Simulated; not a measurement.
# Transport Debye temperature and room-temperature resistivity of Nb₂InC from a Bloch-Grüneisen fit

I have the computed phonon-limited resistivity of Nb₂InC, a layered hexagonal carbide, at four temperatures from 400 K upwards. Someone using it as a conductor would want the value and the temperature coefficient near room temperature. I therefore fit the high-temperature Bloch-Grüneisen law by hand and test it on a 300 K value kept out of the fit. A plain straight line gets the same test.

| quantity | symbol | value | unit | origin |
| --- | --- | --- | --- | --- |
| withheld temperature | $T^*$ | 300 | K | setting of the series |
| resistivity at 400 K (from the table) | $\rho_1$ | 32.14 | µΩ cm | computed [1] |
| resistivity at 500 K (from the table) | $\rho_2$ | 41.35 | µΩ cm | computed [1] |

[1] Computed: unnamed code, DFT PBEsol, scalar-relativistic, plane waves, PAW; PAW set soft_1.

The resistivities are means over the crystal axes. Starting structures of one or more of the runs came from the Materials Project.

## From the Boltzmann equation to a straight line

I start from the lowest-order variational solution of the Boltzmann equation, in which the field shifts the electron distribution in proportion to the velocity. Along one axis

$$\rho=CT\int_0^\infty\frac{d\omega}{\omega}\,\alpha^2F_{\rm tr}(\omega)\left[\frac{x/2}{\sinh(x/2)}\right]^2,\qquad x=\frac{\hbar\omega}{k_BT},$$

$$C=\frac{4\pi\Omega k_B}{\hbar e^2N\langle v^2\rangle}.$$

Here $\Omega$ is the cell volume, $N$ the density of states per cell at the Fermi level for both spins, and $\langle v^2\rangle$ the mean square velocity along the axis. I take $C$ as constant, which assumes that the electronic structure varies little within $k_BT$ of the Fermi level.

At high temperature $x$ is small enough to expand the bracket:

$$\left[\frac{x/2}{\sinh(x/2)}\right]^2=1-\frac{x^2}{12}+\frac{x^4}{240}-\dots$$

I keep two terms, because four points will not support many parameters. With $A=C\int(d\omega/\omega)\,\alpha^2F_{\rm tr}$ and $\mu_2$ the mean of $(\hbar\omega/k_B)^2$ under the weight $\alpha^2F_{\rm tr}/\omega$,

$$\rho=AT\left[1-\frac{\mu_2}{12T^2}\right].$$

Averaging over axes keeps this form, with each axis weighted by its own $A$.

To turn $\mu_2$ into a Debye temperature I adopt the Bloch-Grüneisen spectrum, $\alpha^2F_{\rm tr}\propto\omega^4$ up to $k_B\theta_R/\hbar$. The weight is then $\omega^3$, and

$$\mu_2=\theta_R^2\,\frac{\int_0^1u^5\,du}{\int_0^1u^3\,du}=\frac{1/6}{1/4}\,\theta_R^2=\frac23\theta_R^2,\qquad \rho=AT\left[1-\frac{\theta_R^2}{18T^2}\right].$$

Dividing by $T$ makes this linear. With $T$ in K and $\rho$ in µΩ cm, I set $X=10^6/T^2$ and $Y=10^3\rho/T$, so that

$$Y=a+bX,\qquad a=10^3A,\qquad b=-\frac{a\,\theta_R^2}{18\times10^6}.$$

## The fit

Fitted rows; u = X less its mean, w = Y less its mean; the sums of the last two columns are S_xx and S_xy (computed: unnamed code, DFT PBEsol, scalar-relativistic, plane waves, PAW; PAW set soft_1):

| T (K) | ρ (µΩ cm) | X | Y | u | w | u² | u·w |
| --- | --- | --- | --- | --- | --- | --- | --- |
| 400 | 32.14 | 6.250 | 80.35 | 2.6025 | −2.835 | 6.773 | −7.378 |
| 500 | 41.35 | 4.000 | 82.70 | 0.3525 | −0.485 | 0.124 | −0.171 |
| 600 | 50.45 | 2.778 | 84.08 | −0.8695 | 0.895 | 0.756 | −0.778 |
| 800 | 68.49 | 1.562 | 85.61 | −2.0855 | 2.425 | 4.349 | −5.057 |
| sum |  | 14.590 | 332.74 |  |  | 12.002 | −13.384 |
| mean |  | 3.6475 | 83.185 |  |  |  |  |

Least squares with equal weights in $Y$ gives

$$b=\frac{S_{xy}}{S_{xx}}=\frac{-13.384}{12.002}=-1.12,$$

$$a=\bar Y-b\bar X=83.185+1.12\times3.6475=87.270.$$

The limiting slope of $\rho$ against $T$ is therefore $A=0.08727$ µΩ cm/K.

Residuals of the line, Y less (intercept + slope × X) (arithmetic):

| X | Y | line | residual |
| --- | --- | --- | --- |
| 6.250 | 80.35 | 80.270 | 0.080 |
| 4.000 | 82.70 | 82.790 | −0.090 |
| 2.778 | 84.08 | 84.159 | −0.079 |
| 1.562 | 85.61 | 85.521 | 0.089 |

The scatter, with two degrees of freedom left, is the root of the summed squared residuals over two:

$$s=\sqrt{\frac{\sum r_i^2}{n-2}}=0.12.$$

The residuals are not random. Both end points lie above the line and both middle points below it, so $Y$ is curved.

The transport Debye temperature is

$$\theta_R=\sqrt{\frac{-18\times10^6\,b}{a}}=\sqrt{\frac{18\times10^6\times1.12}{87.270}}=481\ \text{K}.$$

## Room temperature

At 293 K the law gives

$$\rho_{293}=\frac{293}{10^3}\left(87.270-\frac{1.12\times10^6}{293^2}\right)=21.75\ \text{µΩ cm}.$$

Since $\rho=AT+B/T$ with $B=10^3b$, the derivative is $A-B/T^2$, and

$$\alpha_{293}=\frac{1}{\rho}\frac{d\rho}{dT}=\frac{(87.270+1.12\times10^6/293^2)/10^3}{21.75}=4.61\times10^{-3}\ \text{K}^{-1}.$$

Strict proportionality to $T$ would give $1/T$, about $3.4\times10^{-3}$ K⁻¹. The correction raises the coefficient by about a third.

For the withheld temperature, $X^*=10^6/300^2=11.11$, and

$$\rho^*=\frac{300}{10^3}\,(87.270-1.12\times11.11)=22.45\ \text{µΩ cm}.$$

The straight line through the two nearest points gives

$$\rho^*_{\rm lin}=41.35+\frac{41.35-32.14}{500-400}\,(300-500)=22.93\ \text{µΩ cm}.$$

The law is being extrapolated, so I also work out the standard error of $Y$ at $X^*$:

$$\sigma_{\rm pred}=s\sqrt{1+\frac1n+\frac{(X^*-\bar X)^2}{S_{xx}}}=0.12\sqrt{1+\frac14+\frac{(11.11-3.6475)^2}{12.002}}=0.29.$$

At 300 K this amounts to about 0.09 µΩ cm in $\rho$.

| step | symbol | value | unit |
| --- | --- | --- | --- |
| slope | $b$ | −1.12 | – |
| intercept, 10³A | $a$ | 87.270 | – |
| scatter about the line | $s$ | 0.12 | – |
| transport Debye temperature | $\theta_R$ | 481 | K |
| resistivity at 293 K | $\rho_{293}$ | 21.75 | µΩ cm |
| temperature coefficient at 293 K | $\alpha_{293}$ | 4.61 | 10⁻³/K |
| X at the withheld temperature | $X^*$ | 11.11 | – |
| predicted resistivity, series | $\rho^*$ | 22.45 | µΩ cm |
| predicted resistivity, straight line through the two nearest fitted rows | $\rho^*_{\rm lin}$ | 22.93 | µΩ cm |
| standard error of Y at the withheld row | $\sigma_{\rm pred}$ | 0.29 | – |

| quantity | this estimate | held against | unit | estimate less reference |
| --- | --- | --- | --- | --- |
| ρ at 300 K, series | 22.45 | 22.83 (a) | µΩ cm | −0.38 (−1.7 %) |
| the same, straight line | 22.93 | 22.83 (a) | µΩ cm | +0.10 (+0.4 %) |
| θ_R, against the Debye temperature of the second moment of the phonon spectrum | 481 | 654 (b) | K | −173 (−26 %) |

(a) Full calculation of the withheld temperature, by the program, DFT PBEsol, scalar-relativistic, plane waves, PAW; PAW set soft_1.

(b) Full calculation, as in [1].

## Why the plain line wins

The reference at 300 K is the full calculation (DFT with PBEsol) from the same series, not a measurement. The law falls short by 0.38 µΩ cm, about four standard errors. With two degrees of freedom, even random scatter would give a miss that large roughly one time in twenty. The stronger evidence against the law is the pattern of the residuals.

The first term I dropped has the right sign. For the Bloch-Grüneisen spectrum the mean fourth power is $\theta_R^4/2$, so the term adds $\theta_R^4/(480T^4)$ to the bracket. At 300 K that is about 1.4% of $AT$, or 0.4 µΩ cm. The fitted line has already absorbed part of it, so this spectrum alone does not explain the whole miss. In the full calculation the real spectrum is much broader: the light carbon modes lie far above those of the heavy metals and carry roughly an eighth of the coupling, which enlarges the fourth moment relative to $\mu_2^2$. The density of states also varies, by roughly ten per cent within 0.08 eV of the Fermi level, so $C$ is not strictly constant; its share of the miss is not separated here.

The straight line does better without containing more physics. In $\rho(T)$ the $1/T$ term bends the curve downwards and the next term bends it upwards. They partly cancel here, leaving the curve nearly straight.

Further members of the series, neither fitted nor withheld (outside the range of the series, or beyond five rows) (computed: unnamed code, DFT PBEsol, scalar-relativistic, plane waves, PAW; PAW set soft_1):

| T (K) | ρ (µΩ cm) |
| --- | --- |
| 20 | 0.01 |
| 50 | 0.58 |
| 80 | 2.41 |
| 100 | 4.09 |
| 150 | 8.71 |
| 200 | 13.41 |
| 273 | 20.29 |

These further values test the coefficient. Between 273 and 300 K the full calculation rises from 20.29 to 22.83 µΩ cm, a slope of about 0.094 µΩ cm/K. Divided by a resistivity near 22 µΩ cm, this gives about $4.3\times10^{-3}$ K⁻¹. My $\alpha_{293}$ is somewhat high because the law is both too steep and too low there. Farther down it fails outright: it turns negative below about 110 K, while the full calculation still has 4.09 µΩ cm at 100 K.

The 654 K Debye temperature comes from the second moment of the phonon spectrum, which weights the same modes differently. Transport carries the extra factor $1/\omega$ and its own coupling, so a lower $\theta_R$ is no contradiction. Curvature also lowers it: the local slope of $Y$ is about −1.3 between 600 and 800 K but −1.0 between 400 and 500 K. Using the steeper slope would raise $\theta_R$ by some tens of kelvin, only a small part of the 173 K gap.

## What limits the accuracy

The limiting input is the slope $b$, and within it the 400 K resistivity, which has the longest lever arm. Since $\theta_R\propto\sqrt{|b|/a}$, a 10% error in $b$ moves $\theta_R$ by about 5%. If the 400 K value alone were raised by 1%, $|b|$ would drop by about 15%, $\theta_R$ by about 40 K, and the 300 K prediction would rise by about 2%.

A common scale error in all four resistivities leaves $\theta_R$ and $\alpha_{293}$ unchanged and passes straight into $\rho$. An error of the scattering mesh that varies with temperature does not cancel in this way. For a real sample, defects add a residual resistivity, which lowers the temperature coefficient, and thermal expansion softens the phonons and bends $\rho$ upwards at high temperature. The fixed-volume harmonic calculation contains neither effect, so the agreement at 300 K does not test them.

Wall times in the study that this comes from, which may hold more runs than are used here (PBEsol, Nb2InC, 8 atoms, k-mesh 9×9×2, cutoff 420 eV), all on 8 threads of Arm Neoverse V1, shared host:

| run | q-mesh | dense mesh | runs | wall time |
| --- | --- | --- | --- | --- |
| cell relaxation | – | – | 2 | 5.7 to 9 s each |
| DFPT phonons and electron-phonon coupling | 3×3×1 | 24×24×8 | 1 | 21 min |
